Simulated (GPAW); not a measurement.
# CuCl (Nantokite): changed settings of a GW run in GPAW

A base run on CuCl (Nantokite), then changed inputs.

Method: PBE and many-body steps on it, plane waves, in GPAW 26.7.0.

The database entry behind the starting cell differs from later determinations by our own check (0.1 to 0.3 % short, probably kX units), so it need not match the best structure at ambient conditions.

### Step 1. Set-up

It takes space group F-43m (No. 216, cubic). The conventional cell has a = 5.406 Å, b = 5.406 Å, c = 5.406 Å, α = 90.00°, β = 90.00°, γ = 90.00°. Cu has 4 Cl at 2.34 Å nearest. Cl has 4 Cu at 2.34 Å nearest. Farther neighbours and most contacts between anions are not listed.

As a file:

```xyz
2
Lattice="0.0000 2.7028 2.7028 2.7028 0.0000 2.7028 2.7028 2.7028 0.0000" Properties=species:S:1:pos:R:3 pbc="T T T"
Cu    0.0000    0.0000    0.0000
Cl    1.3514    1.3514    1.3514
```

The cell and positions come from the Crystallography Open Database and are kept as given unless a step says otherwise.

### Step 2. Base

This step: GPAW 26.7.0; G0W0 on PBE, plane waves, PAW.

Now the one-shot GW correction: screening in the RPA, then the self-energy of the levels asked for.

Input file run.py:

```python
import json
import numpy as np
from gpaw.mpi import world
from gpaw.response.g0w0 import G0W0

gw = G0W0('full.gpw',
    filename='gw',
    kpts=[0],
    bands=(7, 11),
    ecut=105,
    nbands=96,
    integrate_gamma='WS',
    ppa=True)
gw.calculate()
res = {mode: {k: v for k, v in r.items() if k != 'sigma_eskwn'}
       for mode, r in gw.all_results.items()}

if world.rank == 0:
    with open('result.json', 'w') as f:
        json.dump(res, f, default=lambda x: x.tolist())
```

Run with:

```console
$ mpirun -n 8 gpaw python run.py
```

Numbers of over 12 decimals in the logs are rounded to 6 here.

Output:

```text
Using integrator: PointIntegrator
FrequencyGridDescriptor(from 0.000+0.000j to 0.000+27.211j eV, 2 points)
Nonperiodic BCs:  [False False False]
Using integrator: PointIntegrator
FrequencyGridDescriptor(from 0.000+0.000j to 0.000+27.211j eV, 2 points)
Nonperiodic BCs:  [False False False]
  ___  _ _ _
 |   || | | |
 | | || | | |
 |__ ||_____|
 |___|

BZ k-points: Symmetries present (total): 24

  [... matrices ...]
216 k-points: 6 x 6 x 6 Monkhorst-Pack grid + [1/12,1/12,1/12]
16 k-points in the irreducible part of the Brillouin zone
       k-points in crystal coordinates                weights
   0:     0.00000000    0.00000000    0.00000000          1/216
   1:     0.16666667    0.16666667    0.00000000          6/216
   2:     0.16666667    0.16666667    0.16666667          8/216
   3:     0.33333333    0.16666667    0.16666667         12/216
   4:     0.33333333    0.33333333   -0.33333333         12/216
   5:     0.33333333    0.33333333    0.00000000          6/216
   6:     0.33333333    0.33333333    0.16666667         24/216
   7:     0.33333333    0.33333333    0.33333333          8/216
   8:     0.50000000    0.33333333   -0.33333333         24/216
   9:     0.50000000    0.33333333   -0.16666667         12/216
          ...
  15:     0.50000000    0.50000000    0.50000000          4/216

Distributing spins, k-points and bands (1 x 1 x 4) over 8 processes
Number of blocks: 1

Quasi particle states:
k-points (IBZ indices): [0]
Band range: (7, 11)
  [... matrices ...]
Computational parameters:
Plane wave cut-off: 105 eV
Number of bands: 96
Coulomb cutoff: None
Broadening: 0.1 eV

fxc modes: GW
Kernel: RPA
Using Godby-Needs plasmon-pole approximation:
  Fitting energy: i*E0, E0 = 1.000 Hartree
Summing all q:

Calculating screened Coulomb potential
No Coulomb truncation
FrequencyGridDescriptor(from 0.000+0.000j to 0.000+27.211j eV, 2 points)
Removing empty qpoint cache files...

Calculating chi0 body with:
    Ground state adapter containing:
    Number of spins: 1
    Number of kpoints: 216
    Number of irreducible kpoints: 16
    Number of completely occupied states: 9
    Number of partially occupied states: 9
    Occupied states memory: 1.8984375 M / cpu

    Linear response parametrization:
    q_c: [1.3877787807814457e-17, 1.3877787807814457e-17, 1.3877787807814457e-17]
    Number of frequency points: 2
    Planewave cutoff: 105.0
    Number of bands: 96
    Number of planewaves: 113
    Broadening (eta): 1e-06
    comm.size: 8
    kncomm.size: 8
    blockcomm.size: 1

    Memory estimate of potentially large arrays:
        chi0_wGG: 0.389679 M / cpu
Integrating chi0 body.

Symmetries of q_c:
    Direct symmetries (Uq -> q): 24
    Indirect symmetries (TUq -> q): 24
In total 48 allowed symmetries.

  [... matrices ...]
16 groups of equivalent kpoints. 92.592593% reduction.

Integral kind: response function
Integrating chi0 head and wings.

Symmetries of q_c:
    Direct symmetries (Uq -> q): 24
    Indirect symmetries (TUq -> q): 24
In total 48 allowed symmetries.

  [... matrices ...]
16 groups of equivalent kpoints. 92.592593% reduction.

Integral kind: response function wings

Calculating chi0 body with:
    Ground state adapter containing:
    Number of spins: 1
    Number of kpoints: 216
    Number of irreducible kpoints: 16
    Number of completely occupied states: 9
    Number of partially occupied states: 9
[... the further q-points ...]

Results:
f:      Occupation numbers
eps:     KS-eigenvalues [eV]
vxc:     KS vxc [eV]
exx:     Exact exchange [eV]
sigma:   Self-energies [eV]
dsigma:  Self-energy derivatives
Z:       Renormalization factors
qp:      QP-energies [eV]

k-point 0 (0): (0.000, 0.000, 0.000)                GW
band       f     eps     vxc     exx   sigma  dsigma       Z      qp
                                                                   GW
   7   1.000   4.357 -34.315 -42.094   6.691  -0.358   0.736   3.556
   8   1.000   4.357 -34.315 -42.094   6.691  -0.358   0.736   3.556
   9   0.000   4.899 -11.742  -7.470  -3.813  -0.220   0.820   5.276
  10   0.000  11.005 -11.809  -6.533  -4.399  -0.231   0.812  11.718
```

The job ended after 41 s (8 MPI ranks of Intel Xeon 6975P-C (Granite Rapids), shared host; peak memory 2.3 GiB).

Numbers from this step:

* G0W0 gap on the points computed: 1.719 eV
* least direct G0W0 gap on the computed points: 1.719 eV
* Z at the valence top: 0.7361
* Z at the conduction bottom: 0.8200
* starting gap on the mesh: 0.5426 eV
* k of the valence top: 0, 0, 0
* k of the conduction bottom: 0, 0, 0

The gap on the mesh goes from 0.54 eV to 1.72 eV, a correction of +1.18 eV.

### Step 3. No empty band in the sums

Changes to run.py since step 2:

```diff
@@ -9,4 +9,4 @@
     bands=(7, 11),
-    ecut=105,
-    nbands=96,
+    ecut=140,
+    nbands=9,
     integrate_gamma='WS',
```

Run with:

```console
$ mpirun -n 8 gpaw python run.py
```

Output:

```text
Using integrator: PointIntegrator
FrequencyGridDescriptor(from 0.000+0.000j to 0.000+27.211j eV, 2 points)
Nonperiodic BCs:  [False False False]
Using integrator: PointIntegrator
FrequencyGridDescriptor(from 0.000+0.000j to 0.000+27.211j eV, 2 points)
Nonperiodic BCs:  [False False False]
  ___  _ _ _
 |   || | | |
 | | || | | |
 |__ ||_____|
 |___|

BZ k-points: Symmetries present (total): 24

  [... matrices ...]
216 k-points: 6 x 6 x 6 Monkhorst-Pack grid + [1/12,1/12,1/12]
16 k-points in the irreducible part of the Brillouin zone
       k-points in crystal coordinates                weights
   0:     0.00000000    0.00000000    0.00000000          1/216
   1:     0.16666667    0.16666667    0.00000000          6/216
   2:     0.16666667    0.16666667    0.16666667          8/216
[...]
9:     0.50000000    0.33333333   -0.16666667         12/216
          ...
  15:     0.50000000    0.50000000    0.50000000          4/216

Distributing spins, k-points and bands (1 x 1 x 4) over 8 processes
Number of blocks: 1

Quasi particle states:
k-points (IBZ indices): [0]
Band range: (7, 11)
  [... matrices ...]
Computational parameters:
Plane wave cut-off: 140 eV
Number of bands: 9
Coulomb cutoff: None
Broadening: 0.1 eV

fxc modes: GW
Kernel: RPA
Using Godby-Needs plasmon-pole approximation:
  Fitting energy: i*E0, E0 = 1.000 Hartree
Summing all q:

Calculating screened Coulomb potential
No Coulomb truncation
FrequencyGridDescriptor(from 0.000+0.000j to 0.000+27.211j eV, 2 points)
Removing empty qpoint cache files...

Calculating chi0 body with:
    Ground state adapter containing:
    Number of spins: 1
    Number of kpoints: 216
    Number of irreducible kpoints: 16
    Number of completely occupied states: 9
    Number of partially occupied states: 9
    Occupied states memory: 1.8984375 M / cpu

    Linear response parametrization:
    q_c: [1.3877787807814457e-17, 1.3877787807814457e-17, 1.3877787807814457e-17]
    Number of frequency points: 2
    Planewave cutoff: 140.0
    Number of bands: 9
    Number of planewaves: 169
    Broadening (eta): 1e-06
    comm.size: 8
    kncomm.size: 8
    blockcomm.size: 1

    Memory estimate of potentially large arrays:
        chi0_wGG: 0.871613 M / cpu
Integrating chi0 body.

Symmetries of q_c:
    Direct symmetries (Uq -> q): 24
    Indirect symmetries (TUq -> q): 24
In total 48 allowed symmetries.

  [... matrices ...]
16 groups of equivalent kpoints. 92.592593% reduction.

Integral kind: response function
Integrating chi0 head and wings.

Symmetries of q_c:
    Direct symmetries (Uq -> q): 24
    Indirect symmetries (TUq -> q): 24
In total 48 allowed symmetries.

  [... matrices ...]
16 groups of equivalent kpoints. 92.592593% reduction.

Integral kind: response function wings

Calculating chi0 body with:
    Ground state adapter containing:
    Number of spins: 1
    Number of kpoints: 216
    Number of irreducible kpoints: 16
    Number of completely occupied states: 9
    Number of partially occupied states: 9
[... the further q-points ...]

Results:
f:      Occupation numbers
eps:     KS-eigenvalues [eV]
vxc:     KS vxc [eV]
exx:     Exact exchange [eV]
sigma:   Self-energies [eV]
dsigma:  Self-energy derivatives
Z:       Renormalization factors
qp:      QP-energies [eV]

k-point 0 (0): (0.000, 0.000, 0.000)                GW
band       f     eps     vxc     exx   sigma  dsigma       Z      qp
                                                                   GW
   7   1.000   4.357 -34.315 -42.094     nan     nan     nan     nan
   8   1.000   4.357 -34.315 -42.094     nan     nan     nan     nan
   9   0.000   4.899 -11.742  -7.470     nan     nan     nan     nan
  10   0.000  11.005 -11.809  -6.533     nan     nan     nan     nan
```

Run time: 13 s. Hardware: 8 MPI ranks; peak memory 2.8 GiB.

The run ended normally, though the input holds a fault or crude settings.

The fault put into this input: no empty band in the sums.

### Step 4. Side by side

Times are wall times on 8 MPI ranks of Intel Xeon 6975P-C (Granite Rapids), shared host, good to a factor of about two.

```
 run   mesh  bands  screening cutoff (eV)  DFT gap (eV)  gap on the mesh (eV)  direct (eV)  time
base  6×6×6     96                    105         0.543                 1.719        1.719  41 s
```

### Step 5. Summary of results

| Property | Result |
| --- | --- |
| base | 1.719 eV |
| known limits | not at the basis limit; d shell near the gap, gap tends to lie low; coarse k mesh |

In words: Bands and cutoff are finite, so the gap is not at the basis limit. The miss can reach some tenths of an eV and take either sign; the mesh is an error of its own. These stock PAW sets were not made for GW. In the G0W0 run levels were corrected at 1 k point alone, so a gap called «on the mesh» is the least over those, and an edge elsewhere would be missed. The 6×6×6 mesh is coarse for this cell, which bears on the long-range parts of exchange and screening. A d shell, filled or nearly so, lies near the gap. One-shot GW converges very slowly in bands there, not always from below, and on a semilocal start the gap tends to come out low; starts rich in exact exchange can overshoot instead.

[Paths, hosts, dates, memory and timing lines, banners, echoed tables and standing remarks are left out of the program output.]

[Logs are printed without paths, hosts, clocks, repeated set-up lines and the standing remarks that a program may print on its own settings, such as how far it seeks lower states.]

[Runs of the session that timed out or met a known fault of the program may be left out.]

[Hosts, paths, dates, database ids (printed as entryN), source tags and the programs' standing remarks are cut or masked in the printed files.]
